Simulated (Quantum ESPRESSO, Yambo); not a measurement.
# A GW chain in Yambo: BN (P6_3/mmc), part 2 of 3

Wanted: ground state, empty states, screening and self-energy for BN (P6_3/mmc).

Quantum ESPRESSO 7.5 and Yambo 5.3.0; PBE and many-body steps on it, plane waves. Known limits of the many-body steps: not at the basis limit; coarse k mesh.

So far. Step 2 (Ground state): The gap is indirect, with the least direct gap 0.24 eV higher. Step 3 (Bands along the symmetry lines): The gap is 4.291 eV, −0.138 eV from the run before at this level.

## 4. Empty states on the mesh, 6×6×2 mesh, 90 bands

Level of this step: DFT, PBE, plane waves, norm-conserving pseudopotentials (Quantum ESPRESSO).

The sums over transitions need many empty states on a uniform mesh; this step solves for them.

Contents of pw.in:

```
&control
  calculation = 'nscf'
  prefix = 'x'
  outdir = 'o'
  pseudo_dir = 'pseudo'
/
&system
  ibrav = 0
  nat = 4
  ntyp = 2
  ecutwfc = 72.0
  nbnd = 90
  force_symmorphic = .true.
/
&electrons
  conv_thr = 1e-9
  electron_maxstep = 80
  diago_full_acc = .true.
  diago_thr_init = 5e-6
/
ATOMIC_SPECIES
  B 10.81 B.upf
  N 14.007 N.upf
CELL_PARAMETERS angstrom
  2.5039900000 0.0000000000 0.0000000000
  -1.2519950000 2.1685189508 0.0000000000
  0.0000000000 0.0000000000 6.6612000000
ATOMIC_POSITIONS crystal
  B 0.3333333333 0.6666666667 0.2500000000
  B 0.6666666667 0.3333333333 0.7500000000
  N 0.3333333333 0.6666666667 0.7500000000
  N 0.6666666667 0.3333333333 0.2500000000
K_POINTS automatic
  6 6 2 0 0 0
```

Started as:

```bash
$ OMP_NUM_THREADS=1 mpirun -n 4 pw.x -nk 4 -in pw.in > pw.out
```

The log of the run:

```text
[banner, memory and clock lines left out]
Program PWSCF v.7.5 starts

     Atomic positions and unit cell read from directory:
     o/x.save/

     Message from routine setup:
     using ibrav=0 with symmetry is DISCOURAGED, use correct ibrav instead

     G-vector sticks info

     bravais-lattice index     =            0
     lattice parameter (alat)  =       4.7319  a.u.
     unit-cell volume          =     244.0871 (a.u.)^3
     number of atoms/cell      =            4
     number of atomic types    =            2
     number of electrons       =        16.00
     number of Kohn-Sham states=           90
     kinetic-energy cutoff     =      72.0000  Ry
     charge density cutoff     =     288.0000  Ry
     Exchange-correlation= PBE
                           (   1   4   3   4   0   0   0)

     celldm(1)=   4.731855  celldm(2)=   0.000000  celldm(3)=   0.000000
     celldm(4)=   0.000000  celldm(5)=   0.000000  celldm(6)=   0.000000

     crystal axes: (cart. coord. in units of alat)
               a(1) = (   1.000000   0.000000   0.000000 )
               a(2) = (  -0.500000   0.866025   0.000000 )
               a(3) = (   0.000000   0.000000   2.660234 )

     reciprocal axes: (cart. coord. in units 2 pi/alat)
               b(1) = (  1.000000  0.577350 -0.000000 )
               b(2) = (  0.000000  1.154701  0.000000 )
               b(3) = (  0.000000 -0.000000  0.375907 )
     Pseudo is Norm-conserving + core correction, Zval =  3.0
     Generated using ONCVPSP code by D. R. Hamann
     Using radial grid of 1534 points,  4 beta functions with:
     Pseudo is Norm-conserving + core correction, Zval =  5.0
     Generated using ONCVPSP code by D. R. Hamann
     Using radial grid of 1058 points,  4 beta functions with:
     B                 3.00    10.81000     B ( 1.00)
     N                 5.00    14.00700     N ( 1.00)

     12 Sym. Ops., with inversion, found

   Cartesian axes

     site n.     atom                  positions (alat units)
         1        B      tau(   1) = (  -0.0000000   0.5773503   0.6650586  )
         2        B      tau(   2) = (   0.5000000   0.2886751   1.9951757  )
         3        N      tau(   3) = (  -0.0000000   0.5773503   1.9951757  )
         4        N      tau(   4) = (   0.5000000   0.2886751   0.6650586  )

     number of k points=    14
                       cart. coord. in units 2pi/alat
        k(    1) = (   0.0000000   0.0000000   0.0000000), wk =   0.0277778
        k(    2) = (   0.0000000   0.0000000  -0.1879534), wk =   0.0277778
        k(    3) = (   0.0000000   0.1924501   0.0000000), wk =   0.1666667
[...]
k(   13) = (   0.3333333   0.5773503   0.0000000), wk =   0.0555556
        k(   14) = (   0.3333333   0.5773503  -0.1879534), wk =   0.0555556

     Dense  grid:    20149 G-vectors     FFT dimensions: (  25,  25,  72)

     The potential is recalculated from file :
     o/x.save/charge-density

     Starting wfcs are   16 randomized atomic wfcs +   74 random wfcs

     Band Structure Calculation

     End of band structure calculation

          k = 0.0000 0.0000 0.0000 (  2481 PWs)   bands (ev):

   -13.0802 -12.7926  -1.4957   0.5918   3.3561   3.3561   3.3924   3.3924
     9.9733  14.9618  16.3422  16.3422  16.4627  16.4627  16.9366  17.7012
    19.5458  21.2755  26.8926  29.9305  30.7674  33.1708  33.1708  33.5476
[...]
99.3604 100.7355

          k = 0.0000 0.0000-0.1880 (  2518 PWs)   bands (ev):

[...]
98.9302  98.9302

          k = 0.0000 0.1925 0.0000 (  2533 PWs)   bands (ev):

[...]
85.4592  85.6248  86.7855  87.9078  88.2001  88.5944  88.7066  89.6954
    90.5161  91.2107  92.6745  93.3327  94.6897  94.9386  97.7736  97.8364
    97.9892  98.2630

          k = 0.0000 0.1925-0.1880 (  2542 PWs)   bands (ev):

     [... further k-points ...]

     highest occupied, lowest unoccupied level (ev):     4.6985    9.0127

     XML data file, pseudopotentials, collected wavefunctions
```

Elapsed: 7.2 s, on 4 MPI ranks of Arm Neoverse V1, shared host; peak memory 0.26 GiB; 28 s of CPU time.

This step gave:

| Item | Value |
| --- | --- |
| gap | 4.314 eV |
| k of the valence top | 0.3333, 0.3333, -0.5 |
| k of the conduction bottom | 0, -0.5, 0 |
| least direct gap | 4.670 eV |
| k points computed | 14 |
| lowest point of the top converged band, above the valence top | 87.1117 eV |

On this mesh the gap is 4.314 eV.

## 5. Conversion and set-up

This step: Yambo 5.3.0; conversion and set-up on PBE, plane waves, norm-conserving pseudopotentials.

The states are converted to the many-body program's format and the q mesh is built.

Started as:

```bash
$ (cd o/x.save; p2y > p2y.log; mv SAVE ../..); yambo > setup.log
```

The log of the run:

```text
 Yambo, version 5.3.0

 [02] CORE Variables Setup
 =========================

  [02.01] Unit cells
  ==================

  Cell kind             :  HCP
  Atoms in the cell     :  B  N
  number of B  atoms    :  2
  number of N  atoms    :  2

  List of atomic masses
  Mass of B     :  10.81000
  Mass of N     :  14.00700

  List of atomic coordinates    : [cc]
  B1       : -0.23659E-09   2.7319       3.1470      order 1
  B2       :  2.365928  1.365969  9.440883  order 2
  N1       : -0.23659E-09   2.7319       9.4409      order 3
  N2       :  2.365928  1.365969  3.146961  order 4

  Alat factors          :   4.73186   4.09791  12.58784 [a.u.]
  Direct lattice volume :  244.0871 [a.u.]
  Direct lattice vectors:  A[ 1 ]  A[ 2 ]  A[ 3 ]
   A[ 1 ]:  1.000000  0.000000  0.000000  [iru]
   4.731855  0.000000  0.000000  [cc]
   A[ 2 ]: -0.500000  1.000000  0.000000  [iru]
  -2.365928  4.097907  0.000000  [cc]
   A[ 3 ]:  0.000000  0.000000  1.000000  [iru]
    0.00000   0.00000  12.58784  [cc]

  Recip. lattice volume :  1.016236 [a.u.]
  Recip. lattice vectors:  B[ 1 ]  B[ 2 ]  B[ 3 ]
   B[ 1 ]:  1.000000  0.500000  0.000000  [iku]
   1.327848  0.766633 -0.000000  [cc]
   B[ 2 ]:  0.000000  1.000000  0.000000  [iku]
   0.000000  1.533267  0.000000  [cc]
   B[ 3 ]:  0.000000  0.000000  1.000000  [iku]
   0.000000 -0.000000  0.499147  [cc]

  [02.02] Symmetries
  ==================

  Inversion symmetry    : yes
  Spatial inversion     : yes
  Inversion index       :   7
  K-space Time-reversal : no
  Magnetic symmetries   : no
  Group table correct   : yes
  Symmetries units      :  [cc]

   [S  1]:   1.0000       0.0000       0.0000      0.23510E-16   1.0000       0.0000       0.0000       0.0000       1.0000
   [S  2]:   1.0000       0.0000       0.0000      0.23510E-16  -1.0000       0.0000       0.0000       0.0000      -1.0000
   [S  3]: -0.500000  0.866025  0.000000 -0.866025 -0.500000  0.000000  0.000000  0.000000  1.000000
[...]
[S 11]:  0.500000  0.866025  0.000000  0.866025 -0.500000  0.000000  0.000000  0.000000  1.000000
   [S 12]:  0.500000 -0.866025  0.000000 -0.866025 -0.500000  0.000000  0.000000  0.000000  1.000000

  [02.03] Reciprocal space
  ========================

  nG shells         :  1065
  nG charge         :  20149
  nG WFs            :   3377
  nC WFs            :  2542
  G-vecs. in first 80 shells:  [ Number ]
     1    3    5    7   13   25   37   39   51
    53   65   71   83   95  107  109  121  127
   139  151  163  175  187  189  201  213  225
[...]
857   881   883   907   931   943   955   967
  ...
  Shell energy in first 80 shells:  [ mHa ]
[...]
14105.4      14230.0      14332.3      14603.7      14792.3      15063.7      15073.4      15226.6      15280.9
[...]
K [12]         [rlu]:  0.166667  0.333333 -0.500000
[...]
K [13]         [rlu]:  0.333333  0.333333  0.000000
         WF components:  2508
  K [14]         [rlu]:  0.333333  0.333333 -0.500000
         WF components:  2514

  [02.05] Energies & Occupations
  ==============================

  [X] === General ===
  [X] Electronic Temperature                        :  0.000000  0.000000 [eV K]
  [X] Bosonic    Temperature                        :  0.000000  0.000000 [eV K]
  [X] Finite Temperature mode                       : no
  [X] El. density                                   :  0.44236E+24 [cm-3]
  [X] Fermi Level                                   :  4.698546 [eV]

  [X] === Gaps and Widths ===
  [X] Conduction Band Min                           :  4.314160 [eV]
  [X] Valence Band Max                              :  0.000000 [eV]
  [X] Filled Bands                                  :   8
  [X] Empty Bands                                   :    9   90
  [X] Direct Gap                                    :  4.669575 [eV]
  [X] Direct Gap localized at k                     :  14
  [X] Indirect Gap                                  :  4.314160 [eV]
  [X] Indirect Gap between kpts                     :  14   7
  [X] Last valence band width                       :  3.190982 [eV]
  [X] 1st conduction band width                     :  3.840425 [eV]

  E @ K [ 1]:  [eV]
  -17.77871 -17.49114  -6.19422  -4.10671  -1.34245  -1.34245  -1.30613  -1.30613
[...]
occ @ K [ 1]
[...]
E @ K [ 2]:  [eV]
[...]
occ @ K [ 2]
[...]
E @ K [ 3]:  [eV]
[...]
occ @ K [ 3]
[...]
E @ K [ 8]:  [eV]
[...]
occ @ K [ 8]
[...]
E @ K [ 9]:  [eV]
[...]
occ @ K [ 9]
[...]
E @ K [10]:  [eV]
[...]
occ @ K [10]
[...]
E @ K [11]:  [eV]
[...]
occ @ K [11]
[...]
E @ K [12]:  [eV]
[...]
occ @ K [12]
[...]
E @ K [13]:  [eV]
[...]
occ @ K [13]
[...]
E @ K [14]:  [eV]
[...]
occ @ K [14]
   2.000000  2.000000  2.000000  2.000000  2.000000  2.000000  2.000000  2.000000
   0.000000  0.000000  0.000000  0.000000  0.000000  0.000000  0.000000  0.000000

 [03] Transferred momenta grid and indexing
 ==========================================

 IBZ Q-points                                      :  14
 BZ  Q-points                                      :   72

 K/Q-points units:
 rlu = crystal or reduced units; cc = cartesian coordinates; iku = interal k-units

 Q [ 1]         [rlu]:  0.000000  0.000000  0.000000
 Q [ 2]         [rlu]:  0.000000  0.000000 -0.500000
 Q [ 3]         [rlu]:  0.45246E-17  0.16667       0.0000
[...]
Q [ 8]         [rlu]: -0.13574E-16 -0.50000     -0.50000
 Q [ 9]         [rlu]:  0.166667  0.166667  0.000000
 Q [10]         [rlu]:  0.166667  0.166667 -0.500000
 Q [11]         [rlu]:  0.166667  0.333333  0.000000
 Q [12]         [rlu]:  0.166667  0.333333 -0.500000
 Q [13]         [rlu]:  0.333333  0.333333  0.000000
 Q [14]         [rlu]:  0.333333  0.333333 -0.500000

  [03.01] X indexes
  =================

   [03.01.01] Sigma indexes
   ========================

 [06] Game Over & Game summary
```

[end of part 2 of 3]

[Paths, hosts, dates, memory and timing lines, banners, echoed tables and standing remarks are left out of the program output.]

[Logs are printed without paths, hosts, clocks, repeated set-up lines and the standing remarks that a program may print on its own settings, such as how far it seeks lower states.]

[Runs of the session that timed out or met a known fault of the program may be left out.]

[Hosts, paths, dates, database ids (printed as entryN), source tags and the programs' standing remarks are cut or masked in the printed files.]
